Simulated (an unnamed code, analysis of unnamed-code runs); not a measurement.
# GaN (F-43m): V_N, q = +1, part 2 of 2

Aim: the structure, spin and electronic states of V_N in GaN (F-43m) with charge +1. The model is a cell of 54 host atoms with 1 N taken out.

unnamed code; plane-wave PAW DFT, PBE; relaxation and single points of a defect supercell at fixed charge in a uniform background.

So far: The starting structure; Relaxation, PBE.

## (3) Single point on the relaxed structure

Level of this step: plane-wave PAW DFT, PBE; single point of a charged defect supercell on the structure relaxed with PBE; PAW set soft_1 (unnamed code).

The relaxed structure is kept and the sampling changed to a 2×2×2 shifted mesh. This run also reports how far each state near the gap is spread.

The sampling is now a 2×2×2 shifted mesh.

File qp1.point/input.yaml:

```yaml
crystal:
  checkpoint: "../qp1.relax_smeared.run"
  host: checkpoint
total_charge: 1
basis:
  ecutwfc: 420
  xc_grid: 2
hamiltonian:
  xc: pbe
  pseudopotentials: { kind: paw, paw: { folder: soft_1 } }
kpoints:
  mp_grid: { grid: [2, 2, 2], shift: [0.5, 0.5, 0.5] }
scf:
  occupations: { method: fermi_dirac, width: 0.01 }
  max_iter: 60
output:
  forces: true
  eigenvalues: true
  charged_corrections:
    epsilon: 6.0
    static_epsilon: 10.56
    defect_position: [0.416667, 0.416667, 0.416667]
  eigenstates: { localisation: true }
  populations: true
  band_densities: [{ bands: [v1, v1] }, { bands: [c1, c1] }]
  write_density: true
  write_potential: true
  volumetric_format: npy
  elf: true
checkpoint:
  read: "../qp1.relax_smeared.run"
  write: "../qp1.point.run"
  compress: false
  write_wavefunctions: false
  write_every: 100000
```

On the command line:

```
dft run input.yaml --threads 4 --pin off --max-ram 11304MiB --backend cpu --events-out ev --progress --plain --runs-dir out
```

Numbers of over 12 decimals in the logs are rounded to 6 here.

What it wrote:

```text
[...]
Warning: at least one further symmetry operation maps every atom of the structure, as the run holds it, onto an atom to within 2.82e-5 (fractional), and is not used: no operation is sought that the atoms, as the run holds them, miss by more than 2.00e-5, [...]
crystal.checkpoint: the structure is that of <dir>, a `relax` run, at its step 5: its result, under pbe at a charge of 1 e; 53 atoms read, 0 with a starting moment; crystal.structure_sha256 for this input is
[...]
Crystal: 53 atoms, lattice volume = 635.339 Å³
Basis set: ecut = 420 eV, 12387 PW (Γ), exchange–correlation on 144×144×144 points (8 copies of the dense FFT grid, shifted against one another)
Bands: 293, of which v1, the nominal top of the filled ones, is band 240 counted from 1 (239 counted from 0)
Symmetry: 1 space group operations
[...]
k-points: 4 of 8 (time reversal used)
[...]
Stability of the state it starts from, as read at its close in the unpolarized treatment: not read negative (Ritz values of 1 − χ₀K, real part plus size of imaginary part, from 1.1 to 1.3, by its mixing steps under no symmetry)
[...]
iter 1 solved again at ethr=1.23e-4 eV; its pass at ethr=3.10e-3 eV (dr2=5.89e-1 eV) is discarded
[...]
SCF iter   8: F=-112157.523889 eV  HF=-112157.523889 eV  |F-HF|=3.59e-8  |Δ(HF+E_count)|=   1.07e-7  Δρ=1.87e-6  dr2=1.64e-8  ethr=2.08e-11  ⟨swp⟩=9.2  Hψ=7459  notcnv=0
SCF 1 converged in 8 iterations: F = -112157.523889 eV  dr2 = 1.64e-8
[...]
SCF converged after 8 iterations
Free energy (F): -112157.523889 eV
[...]
Internal energy: -112157.523889 eV  (E = F + TS)
E sigma→0 (E₀):  -112157.523889 eV
Fermi energy:    10.301729 eV
[...]
--- Forces (eV/Å), atoms counted from 1 ---
  atom   1  Ga    -0.01037692    -0.01054089    -0.01088068
  atom   2  N     -0.00492762    -0.00464173    -0.00481766
  [... 9 atoms left out ...]
  atom  12  N      0.02890698    -0.03692681    -0.03200372
  [... 9 atoms left out ...]
  atom  22  N     -0.03318675     0.03556956    -0.03438650
  [... 1 atom left out ...]
  atom  24  N     -0.03536094     0.02797925    -0.03072718
  [... 2 atoms left out ...]
  atom  27  Ga     0.07310495     0.07461811     0.07452755
  atom  28  Ga    -0.06458526    -0.06470251     0.06293033
  atom  29  N      0.02793481     0.02768355     0.04139419
  [... 2 atoms left out ...]
  atom  32  Ga    -0.06589571     0.06160704    -0.06425875
  [... 6 atoms left out ...]
  atom  39  N     -0.03168196     0.02841160    -0.03595134
  [... 4 atoms left out ...]
  atom  44  Ga     0.06339071    -0.06487401    -0.06614594
  atom  45  N      0.04097260     0.02750795     0.02831298
  [... 8 atoms left out ...]
  max |Σ_I F_I| component: 6.00e-6 eV/Å
--- Charged-cell corrections in eV (Makov–Payne, q = +1.000 e, ε = 6.000 of the electrons, 10.560 with the ions) ---
[...]
E_corr1          = +0.403158  (monopole, q²α_M/2εL)
  F Makov-Payne    = n/a  (the rows are of the electrons' constant alone; dft place-levels tells what screens the charge)
[...]
--- Band table (eV) ---
[...]
[... further k-points left out ...]
--- Löwdin populations: 53 sites ---
  site symbol       q [e]
     0     Ga     12.2093
     1      N      5.7397
  [... 9 atoms left out ...]
    11      N      5.7296
  [... 9 atoms left out ...]
    21      N      5.7289
  [... 1 atom left out ...]
    23      N      5.7296
  [... 2 atoms left out ...]
    26     Ga     12.3545
    27     Ga     12.3513
    28      N      5.7287
  [... 2 atoms left out ...]
    31     Ga     12.3513
  [... 6 atoms left out ...]
    38      N      5.7296
  [... 4 atoms left out ...]
    43     Ga     12.3510
    44      N      5.7288
  [... 8 atoms left out ...]
  spilling = 0.001389 (of n_electrons = 480.000000)
--- Band densities, each state counted as filled ---
  window                                       electrons  max residual (eV)  cut levels
  bands: [v1, v1]                               2.000000            8.2e-10           1
  bands: [c1, c1]                               2.000000             1.2e-4           0
```

Wall time 65 s (4 threads of Arm Neoverse V1, shared host); peak memory 3.5 GiB; 4.2 min of CPU time.

Under PBE at a 2×2×2 shifted mesh the largest force component on this structure is 0.07 eV/Å.

From eigenstates.tsv, first k-point; energies on the run's zero. The participation number counts the atoms that a state is spread over, of 53; bands count from 0.

| spin | band | energy (eV) | occupation | participation | largest share on | share |
| --- | --- | --- | --- | --- | --- | --- |
| both | 234 | 8.347 | 2.00 | 32.1 | N24 | 0.04 |
| both | 235 | 8.527 | 2.00 | 32.7 | N14 | 0.04 |
| both | 236 | 8.527 | 2.00 | 32.7 | N37 | 0.05 |
| both | 237 | 8.770 | 2.00 | 20.8 | Ga28 | 0.09 |
| both | 238 | 8.941 | 2.00 | 29.2 | N6 | 0.05 |
| both | 239 | 8.941 | 2.00 | 29.2 | N37 | 0.05 |
| both | 240 | 11.424 | 0.00 | 39.4 | Ga27 | 0.09 |
| both | 241 | 12.056 | 0.00 | 17.1 | Ga27 | 0.19 |
| both | 242 | 12.292 | 0.00 | 9.9 | Ga32 | 0.23 |
| both | 243 | 12.292 | 0.00 | 9.9 | Ga44 | 0.24 |
| both | 244 | 13.224 | 0.00 | 50.1 | Ga52 | 0.03 |

Under PBE at the first k-point of a 2×2×2 shifted mesh, the highest filled state is spread over 29 of 53 atoms, and the lowest empty one, 2.48 eV above it, is spread over 39 of 53 atoms.

Valence electrons by atom (Löwdin), nearest atoms first, with the excess over far atoms of the same element, which can also hold differences between inequivalent host sites (the log counts sites from 0):

```csv
atom,distance from the centre (Å),electrons,excess
Ga28,2.00,12.351,0.141
Ga27,2.01,12.355,0.144
Ga44,2.02,12.351,0.141
Ga32,2.02,12.351,0.141
N24,3.20,5.730,-0.011
N29,3.20,5.729,-0.012
N12,3.20,5.730,-0.011
N39,3.21,5.730,-0.011
```

Smooth density of the highest filled band in the ac plane at fractional y = 0.417, through the centre, with atoms of N within 0.45 Å of it.

Ten steps, logarithmic in the rise over the least value, from '0' (0.01 × 1e-2 Å⁻³) to '9' (8.60 × 1e-2 Å⁻³), each cell a mean:
```
111222112245542001002455322
210000012333321000000123222
432000012444211001110001134
664100012566421002332000135
897311112588641002465200025
698653223578752001466531013
247974212479752000245642100
025874112247753100013543100
113443245433443211001221101
111111456765311111000000000
121002467887541012210000011
433202567888764113433321123
666632568898876424666643235
798962468899887643798974335
687874367899988753577875434
455564246888888864245555433
222233225678877765213323222
110012212456666654112210001
110001122233444432232210001
332100023564211113564200002
565310002588631014797310002
466531002478752113688642001
246652012479753111247985211
124543112357753111015876421
```
Columns run along a (9.6 Å), rows up along c (9.6 Å). Atoms in or near the plane, at fractional coordinates: N at (0.08, 0.08), N at (0.08, 0.42), N at (0.08, 0.75), N at (0.42, 0.08), N at (0.42, 0.75), N at (0.75, 0.08), N at (0.75, 0.42), N at (0.75, 0.75).

Smooth density of the lowest empty band in the ac plane at fractional y = 0.417, through the centre, with atoms of N within 0.45 Å of it.

Ten even steps from '0' (0.000 Å⁻³) to '9' (0.059 Å⁻³), each cell a mean:
```
000000000000000000000001121
100000000000000000000001122
100000000000000000000000111
000000000001000000000000001
012100000123100000011000000
016820000266310000023200000
015940000059310000012200000
001210122102200000000000000
000000245420000000000000000
000001368752000000000000000
000001257864100000000000000
000000134543210000000000000
012100112221111100122100000
125510111100123310276410000
024520012210135641058410000
001210012221136873102200000
000000011222235885200000000
000000000111123564200000000
000000000000011221000000000
000000000000000000010000000
011000000144100000267200000
022200000146300000169400000
012100000023200000012100000
000000000001100000000000110
```
Columns run along a (9.6 Å), rows up along c (9.6 Å). Atoms in or near the plane, at fractional coordinates: N at (0.08, 0.08), N at (0.08, 0.42), N at (0.08, 0.75), N at (0.42, 0.08), N at (0.42, 0.75), N at (0.75, 0.08), N at (0.75, 0.42), N at (0.75, 0.75).

Electrostatic potential energy in the ac plane at fractional y = 0.417, through the centre, with atoms of N within 0.45 Å of it. With pseudopotentials it is smooth inside the atoms' cores, unlike the true potential.

Values in eV, 13 rows by 16 columns, each cell a mean:
```
  3   7  11   8   3   4   4  11  11   3   5   2  10  11   5   4
  3   8  12  13   9   4   6  11  13  11   6   4  10  13  12   8
-11 -20   6  11  11  -1 -23  -2  12  12   7 -20 -12  10  12  11
 -3 -31 -16   5   3   2 -24 -27   4   3   4 -14 -32  -3   4   4
  3   6   7   6   3   4   4   6   8   2   6   3   6   9   3   6
  2   8  12  12   6   2   5  11  13   9   3   3  10  13  11   4
 -4  -6  11  13  12  12  12  12  12  12   8  -9   1  12  12  11
-10 -37 -12   8   7  10  13  13  10   7   6 -24 -34   1   7   7
  3  -2  -2   4   2   3   9  13   9   1   4   2  -5   4   2   5
  2   7  12  10   3   2   4  11  12   5   3   1   9  12   8   3
  2   5  12  13  11   5   2  11  13  12   8   0   8  13  13  10
-14 -33  -3  10  10  -1 -33 -15  10  10   6 -27 -26   6  10  10
  1 -17 -11   4   2   3 -10 -18   4   2   3  -4 -20  -1   2   3
```
Columns run along a (9.6 Å; values clipped at the 3rd and 97th percentile), rows up along c (9.6 Å). Atoms in or near the plane, at fractional coordinates: N at (0.08, 0.08), N at (0.08, 0.42), N at (0.08, 0.75), N at (0.42, 0.08), N at (0.42, 0.75), N at (0.75, 0.08), N at (0.75, 0.42), N at (0.75, 0.75).

From the caveats of place-levels on the PBE run of this state at a 2×2×2 shifted mesh, each cut to its opening words:

- charge +1: how wide its charge is, is not read beside other atoms or cores, and a band state would take no correction
- charge +1: its alignment with the host at atomic sites is doubtful: the mean over the far sites moves by -0.1261 eV from their farther parts to their nearer, more than [...]

## (4) What came out

```
charge                                                                 : +1
total moment                                                           : none, the run has no spin polarisation
energy gained in the first finished relaxation of this state as set up : 1.12 eV, from the randomly displaced start
largest displacement from the ideal sites                              : 0.04 Å
atoms nearest to the centre                                            : Ga 2.00, Ga 2.01, Ga 2.02, Ga 2.02, N 3.20, N 3.20, N 3.20, N 3.21, N 3.21, N 3.21, N 3.21, N 3.21, N 3.21, N 3.21 Å
highest filled state at the first k-point                              : spread over 29 of 53 atoms
lowest empty state at the first k-point                                : 2.48 eV above it, spread over 39 of 53 atoms
```

In words: At charge +1 the cell relaxes by 1.12 eV from its start (a figure that depends in part on that start) in its first finished relaxation; after the last one (PBE) atoms stand up to 0.04 Å from the ideal sites; at the first k-point the highest filled state is spread over 29 of 53 atoms and the lowest empty one lies 2.48 eV above it. place-levels (PBE) holds charge +1 at 0 μB, and puts (+2/+1) at 0.00 eV (with band filling) and (+1/0) at 1.54 eV (with band filling) above the valence top, with a gap of 1.54 eV. The energy fell by 1.116 eV from the randomly displaced start; against the sites as typed, Ga44 ends farthest off, by 0.04 Å, once the mean shift is taken out. Against a neutral run at the same places, place-levels reads the difference in charge as wide (1.76 Å where it is widest against the cell, wide from 1.36 Å); the carrier so read can be that of either run. Keep in mind: PBE makes the gap too small and tends to spread out bound carriers.

[Logs are printed without paths, hosts, clocks, repeated set-up lines and the standing remarks that a program may print on its own settings, such as how far it seeks lower states.]

[Hosts, paths, dates, database ids (printed as entryN), source tags and the programs' standing remarks are cut or masked in the printed files.]

[A defect's name tells the site on which it was built; relaxed atoms can leave that site.]

[For some hosts the program warned that the k-mesh of the response run may be too coarse for force constants and the static dielectric constant; such warnings are not shown here.]
